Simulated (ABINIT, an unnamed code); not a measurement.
# RbCl (Fm-3m): third-order response, part 3 of 3

Wanted: vibrational spectra of RbCl (Fm-3m) from linear and non-linear response.

ABINIT 10.8.3; DFT LDA, scalar-relativistic, plane waves, PseudoDojo norm-conserving pseudopotentials.

So far. Step 5 (Linear response at Γ): The acoustic modes at Γ come out as far as 0.4 cm⁻¹ from zero, where they should vanish, a small numerical error; the Born charges miss their sum rule by 9.5e-4 e, which is good. Step 6 (Modes with the sum rule): The rule moves no optical mode by more than 0.1 cm⁻¹.

The database entry behind the starting cell differs from later determinations by our own check (about 0.5 % short), so it need not match the best structure at ambient conditions.

## Step 8: Cross-check with the unnamed code

The same cell, potentials and cutoff go through another code, on another k mesh. Its k mesh is centred on Γ.

This step: DFT LDA, scalar-relativistic, plane waves, PseudoDojo norm-conserving pseudopotentials (unnamed code).

Contents of input.yaml:

```yaml
crystal:
  lattice:
    - [0.0, 3.188978174, 3.188978174]
    - [3.188978174, 0.0, 3.188978174]
    - [3.188978174, 3.188978174, 0.0]
  atoms:
    - { symbol: Rb, position: [0.0, 0.0, 0.0] }
    - { symbol: Cl, position: [0.5, 0.5, 0.5] }
kpoints:
  mp_grid: { grid: [6, 6, 6] }
hamiltonian:
  xc: lda
  pseudopotentials: { kind: nc, accuracy: standard }
scf:
  occupations: { method: fixed }
output:
  eigenvalues: true
basis:
  ecutwfc: 653.073
phonons:
  method: dfpt
  dielectric: true
  rigid_motions: translations
  raman: true
```

Run with:

```sh
> dft run input.yaml --threads 2 --pin off --max-ram 4096MiB --backend cpu --events-out ev --progress --plain --runs-dir out
```

The log of the run:

```text
Warning: basis.ecutwfc = 653.073 eV is below the records' recommended 761.918815 eV, and the density's cutoff is lower with it unless basis.ecutrho_ratio is high enough to keep the records' density cutoff: compare with a run at a higher cutoff
Engine: dft, aarch64-unknown-linux-gnu
Pseudopotentials: kind: nc
Pseudopotential: Rb, nc, valence charge 9, recommended cutoff 571.439111 eV (normal), Rb.nc.paw (PseudoDojo's, or run here from an input of PseudoDojo's; its table is named by hamiltonian.pseudopotentials.accuracy)
Pseudopotential: Cl, nc, valence charge 7, recommended cutoff 761.918815 eV (normal), Cl.nc.paw (PseudoDojo's, or run here from an input of PseudoDojo's; its table is named by hamiltonian.pseudopotentials.accuracy)
Functional definition: SPW92
  exchange = slater_x
  correlation = pw_c
Crystal: 2 atoms, lattice volume = 64.861 Å³
Basis set: ecut = 653.073 eV, 2445 PW (Γ), exchange–correlation on 80×80×80 points (8 copies of the dense FFT grid, shifted against one another)
Bands: 12, of which v1, the nominal top of the filled ones, is band 8 counted from 1 (7 counted from 0)
Symmetry: 48 space group operations
k-points: 30 of 216 (irreducible under 8 space group operations, time reversal used)
Non-local potential: Rb, projectors of the file, l = 0: 2, l = 1: 2, l = 2: 2
Non-local potential: Cl, projectors of the file, l = 0: 2, l = 1: 2, l = 2: 2
Initial density: superposition of atomic densities (chi_scale 0.1, normalization cell, long waves kept (reshape's long-wave potential 0.00 eV rms))
Initial wavefunctions: pseudopotential atomic-orbital guess
Functional: x = slater, c = lda
SCF iter   1: F=—  HF=-1188.617316 eV  |F-HF|=—  |Δ(HF+E_count)|=         —  Δρ=4.04e-2  dr2=1.86e0  ethr=3.10e-3  ⟨swp⟩=5.2  Hψ=2115  notcnv=0  defer=32
preconditioner: auto → none  [insulator: Δε(μ)=3.696 eV  Ē_g=13.573 eV  n_scr=14 (ndim 8)  ℏωp=17.3 eV  f_vac=0.000  ε∞_Penn≈2.6]
SCF iter   2: F=—  HF=-1187.877760 eV  |F-HF|=—  |Δ(HF+E_count)|=   7.40e-1  Δρ=1.12e-2  dr2=1.28e-1  ethr=3.10e-3  ⟨swp⟩=3.0  Hψ=1053  notcnv=0  defer=40
SCF iter   3: F=—  HF=-1187.843308 eV  |F-HF|=—  |Δ(HF+E_count)|=   3.45e-2  Δρ=3.71e-3  dr2=1.17e-2  ethr=8.00e-4  ⟨swp⟩=2.0  Hψ=544  notcnv=0  defer=58
SCF iter   4: F=—  HF=-1187.842561 eV  |F-HF|=—  |Δ(HF+E_count)|=   7.47e-4  Δρ=1.00e-3  dr2=7.38e-4  ethr=7.30e-5  ⟨swp⟩=2.3  Hψ=647  notcnv=0  defer=58
SCF iter   5: F=—  HF=-1187.842707 eV  |F-HF|=—  |Δ(HF+E_count)|=   1.46e-4  Δρ=7.31e-5  dr2=3.40e-6  ethr=4.61e-6  ⟨swp⟩=2.8  Hψ=629  notcnv=0  defer=58
SCF iter   6: F=—  HF=-1187.842707 eV  |F-HF|=—  |Δ(HF+E_count)|=   8.24e-7  Δρ=1.03e-5  dr2=3.22e-8  ethr=2.13e-8  ⟨swp⟩=2.5  Hψ=579  notcnv=0  defer=45
SCF iter   7: F=—  HF=-1187.842708 eV  |F-HF|=—  |Δ(HF+E_count)|=   1.68e-7  Δρ=1.14e-6  dr2=7.94e-10  ethr=2.01e-10  ⟨swp⟩=2.8  Hψ=601  notcnv=0  defer=18
SCF iter   8: F=-1187.842708 eV  HF=-1187.842708 eV  |F-HF|=8.41e-12  |Δ(HF+E_count)|=  2.76e-10  Δρ=1.87e-7  dr2=1.29e-11  ethr=1.00e-12  ⟨swp⟩=10.7  Hψ=2855  notcnv=0
SCF 1 converged in 8 iterations: F = -1187.842708 eV  dr2 = 1.29e-11
NSCF: frozen V_eff on 2 k-points
DFPT response loops at Γ: preconditioner auto → none (the input reference at scf.mixing.eps_inf says where Resta's filter doesn't serve); β = 0.50; Broyden in place of MSR1
── the response to a field inside a basis, on 6×6×6 k-points: an SCF that follows is theirs, and a resumed run solves both again ──
Bands: 9, of which v1, the nominal top of the filled ones, is band 8 counted from 1 (7 counted from 0)
k-points: 28 of 216 (irreducible under 12 space group operations)
Initial density: handed on by an earlier stage of this run
Initial wavefunctions: pseudopotential atomic-orbital guess (no wavefunctions were taken with the density)
Eigensolver: Dense (28 Hₖ)
SCF iter   1: F=—  HF=-1187.843187 eV  |F-HF|=—  |Δ(HF+E_count)|=         —  Δρ=2.17e-4  dr2=2.92e-6  ethr=1.00e-1
preconditioner: auto → none  [insulator: Δε(μ)=5.072 eV  Ē_g=12.032 eV  n_scr=14 (ndim 8)  ℏωp=17.3 eV  f_vac=0.059  ε∞_Penn≈3.1]
SCF iter   2: F=—  HF=-1187.843190 eV  |F-HF|=—  |Δ(HF+E_count)|=   2.08e-6  Δρ=1.08e-4  dr2=7.15e-7  ethr=1.82e-8
SCF iter   3: F=—  HF=-1187.843190 eV  |F-HF|=—  |Δ(HF+E_count)|=   7.48e-7  Δρ=9.44e-6  dr2=7.19e-8  ethr=4.47e-9
SCF iter   4: F=-1187.843190 eV  HF=-1187.843190 eV  |F-HF|=5.46e-12  |Δ(HF+E_count)|=   2.43e-8  Δρ=5.12e-7  dr2=4.92e-11  ethr=4.49e-10
SCF 1 converged in 4 iterations: F = -1187.843190 eV  dr2 = 4.92e-11
DFPT response loops at Γ: mixed as the last ones told, above
DFPT response loops at Γ: mixed as the last ones told, above
DFPT response loops at Γ: mixed as the last ones told, above
SCF converged after 8 iterations
Free energy (F): -1187.842708 eV
Harris-Foulkes:  -1187.842708 eV  (|F-HF|=8.41e-12)
Internal energy: -1187.842708 eV  (E = F + TS)
E sigma→0 (E₀):  -1187.842708 eV
Fermi energy:    1.445368 eV
--- Per-component energies (eV) ---
  E_band       = -97.419604
  E_kinetic    = 350.937389
  E_local      = -626.244593  (includes V_loc(G=0)·N_el)
  E_nonlocal   = 28.966733
  E_hartree    = 200.172263
  E_xc         = -313.837761
  E_vxc        = -251.423605  (∫ρ·V_xc dr)
  E_ewald      = -827.836739
  E_smearing   = -0.000000  (= −TS)
  E_closure    = -0.000000  (closes the sum)
  Σ components = -1187.842708   (vs F -1187.842708, Δ=0.00e0)
--- Band table (eV; the first three rows and the last of 30) ---
  k-point 0: bands = [... 4 lower, -6.2609, 1.4454, 1.4454, 1.4454, 6.2925, 9.1900, 9.1900, 9.1900]
  k-point 1: bands = [... 4 lower, -6.2470, 1.1131, 1.3240, 1.3240, 6.9989, 9.0006, 9.5731, 9.5731]
  k-point 2: bands = [... 4 lower, -6.2200, 0.5815, 1.0984, 1.0984, 8.4160, 9.0720, 10.6429, 10.6429]
  k-point 29: bands = [... 4 lower, -6.2805, 0.9913, 1.1566, 1.2637, 8.0025, 9.9027, 10.3769, 11.4472]
--- Phonons (Γ-DFPT): 2 representative perturbations + reference, on 30 of 216 k-points (Σ response iterations 6) ---
  k mesh reduced under 8 symmetry operations, with k and −k counted as one. Each operation leaves every solved perturbation unchanged. A smaller set is not considered because the run solves the response to a homogeneous field
  ASR residual: 4.743e-4 → 0.000e0 eV/Å²; symmetrization residual: 2.061e-6 eV/Å²
  ASR residual per site (eV/Å²): 2.76e-5 4.74e-4
  Γ frequencies (cm⁻¹): 0.00 0.00 0.00 131.90 131.90 131.90
  ε∞ (high-frequency dielectric tensor):
        2.519591    -0.000000    -0.000000
        0.000000     2.519591    -0.000000
        0.000000    -0.000000     2.519591
  ε⁰ (static dielectric tensor: ions relaxed, cell fixed):
        4.853174    -0.000000    -0.000000
        0.000000     4.853174    -0.000000
       -0.000000    -0.000000     4.853174
  ε⁰ − ε∞ (ionic part):
        2.333584    -0.000000    -0.000000
       -0.000000     2.333584    -0.000000
       -0.000000    -0.000000     2.333584
  softest optical mode at Γ: 131.90 cm⁻¹; the repairs (sum rule, projections) moved no ω² at Γ by more than (1.93 cm⁻¹)²
  Born effective charges Z* (e; rows j = field, columns β = displacement):
    site 0:
         1.15802    0.00000   -0.00000
        -0.00000    1.15802   -0.00000
        -0.00000   -0.00000    1.15802
    site 1:
        -1.15802   -0.00000    0.00000
         0.00000   -1.15802    0.00000
         0.00000    0.00000   -1.15802
  Z* charge neutrality: 8.932e-6 e pre-enforcement
  k-mesh period / interband length: 27.1 Å / 1.26 Å = 21.48 at k = (0.0000, 0.0000, 0.0000), direct gap 4.847 eV — 14 or more, which is no proof of convergence
  Raman tensors (in the event stream and the table raman_tensors.tsv): an entry may err by 6.0e-4 Å², one of the second-order susceptibility by 1.5e-20 pm/V (basis, points and sum rule); their sum over the sites missed zero by 3.212e-21 Å² ahead of its enforcement
  optical modes at Γ without the LO–TO term, one row a degenerate level:
      ω (cm⁻¹)  modes    IR ((D/Å)²/amu)  static Raman (Å⁴/amu)  depolarisation
        131.90      3             3.7042                 0.0000               —
  optical modes at Γ + LO–TO along q̂ = [1.0000, 0.0000, 0.0000]:
      ω (cm⁻¹)  modes    IR ((D/Å)²/amu)  static Raman (Å⁴/amu)  depolarisation
        131.90      2             2.4694                 0.0000               —
        183.07      1             1.2347                 0.0000               —
  optical modes at Γ + LO–TO along q̂ = [0.0000, 1.0000, 0.0000]:
      ω (cm⁻¹)  modes    IR ((D/Å)²/amu)  static Raman (Å⁴/amu)  depolarisation
        131.90      2             2.4694                 0.0000               —
        183.07      1             1.2347                 0.0000               —
  optical modes at Γ + LO–TO along q̂ = [0.0000, 0.0000, 1.0000]:
      ω (cm⁻¹)  modes    IR ((D/Å)²/amu)  static Raman (Å⁴/amu)  depolarisation
        131.90      2             2.4694                 0.0000               —
        183.07      1             1.2347                 0.0000               —
```

The job ended after 2.5 min (2 threads of Arm Neoverse N1, shared host; peak memory 0.59 GiB).

Read from the output:

```
sum-rule residual before enforcement    : 4.74e-4 eV/Å²
miss of the charge sum rule             : 8.93e-6 e
mean high-frequency dielectric constant : 2.520
mean static dielectric constant         : 4.853
```

Transverse modes. Infrared lines, with heights relative to the strongest:

```
position (cm⁻¹)  label  IR intensity ((D/Å)²/amu), degenerate modes summed, relative
            132    T1u                                                           100
```

## Step 9: The two compared: ABINIT PseudoDojo and the unnamed code, PseudoDojo

Worked out from the results:

```
root-mean-square difference : 0.02 cm⁻¹
largest difference          : 0.02 cm⁻¹
```

Frequencies side by side, by row:

```
q (reciprocal lattice)  mode  ABINIT PseudoDojo (cm⁻¹)  unnamed, PseudoDojo (cm⁻¹)
                 0 0 0     1                         0                          0
                 0 0 0     2                         0                          0
                 0 0 0     3                         0                          0
                 0 0 0     4                     131.9                      131.9
                 0 0 0     5                     131.9                      131.9
                 0 0 0     6                     131.9                      131.9
```

The two runs side by side. Further quantities:

```
                                                                               quantity  ABINIT PseudoDojo  unnamed, PseudoDojo
                                                                                mean ε∞              2.518                2.52
largest Born charge in size (e; the first before, the second after the charge sum rule)              1.158               1.158
                                                       summed IR intensity ((D/Å)²/amu)              3.704               3.704
                                                         summed Raman activity (Å⁴/amu)                  0                   0
```

At the zone centre the largest difference (acoustic modes at Γ apart) is 0.02 % of the highest mode.

## Step 10: Outcome

| Quantity | Value |
| --- | --- |
| space group after relaxation | Fm-3m |
| volume per atom | 32.4 Å³ |
| highest optical zone-centre mode (no LO-TO term) | 131.9 cm⁻¹ |
| highest mode moved by the LO-TO term | 183.1 cm⁻¹ |
| mean high-frequency dielectric constant | 2.52 |
| largest Born charge in size (third of the trace) | 1.16 e |
| mean static dielectric constant | 4.85 |
| imaginary optical modes at the zone centre (no q mesh in this session) | none |
| largest difference from the unnamed code, PseudoDojo | 0.02 cm⁻¹ |

What this shows: No mode is Raman active in this structure; the strongest infrared line lies at 132 cm⁻¹. At the LDA level the optical modes of RbCl (Fm-3m) at the zone centre (no LO-TO term) lie at 132 cm⁻¹. Along the directions run, the highest mode that the macroscopic field moves lies at 183 cm⁻¹. Lattice motion raises the mean dielectric constant from 2.518 to 4.851. The Born charge of Rb is 1.158 e against a formal charge of +1, somewhat above it. The Lyddane-Sachs-Teller relation holds: (ωLO/ωTO)² is 1.93 and ε₀/ε∞ is 1.93. ABINIT PseudoDojo and the unnamed code, PseudoDojo agree to 0.02 cm⁻¹ (0.02 % of the highest mode compared) on all solved modes but the acoustic ones at Γ, without the LO-TO term. These are harmonic frequencies at zero temperature: anharmonic shifts and linewidths and thermal expansion are left out. The unnamed code warns that the cutoff lies 14 % under the one recommended for these files; agreement at one cutoff is not convergence.

[Host names and launcher messages were left out of these logs when they were recorded.]

[Logs are printed without paths, hosts, clocks, repeated set-up lines and the standing remarks that a program may print on its own settings, such as how far it seeks lower states.]

[Hosts, paths, dates, database ids (printed as entryN), source tags and the programs' standing remarks are cut or masked in the printed files.]
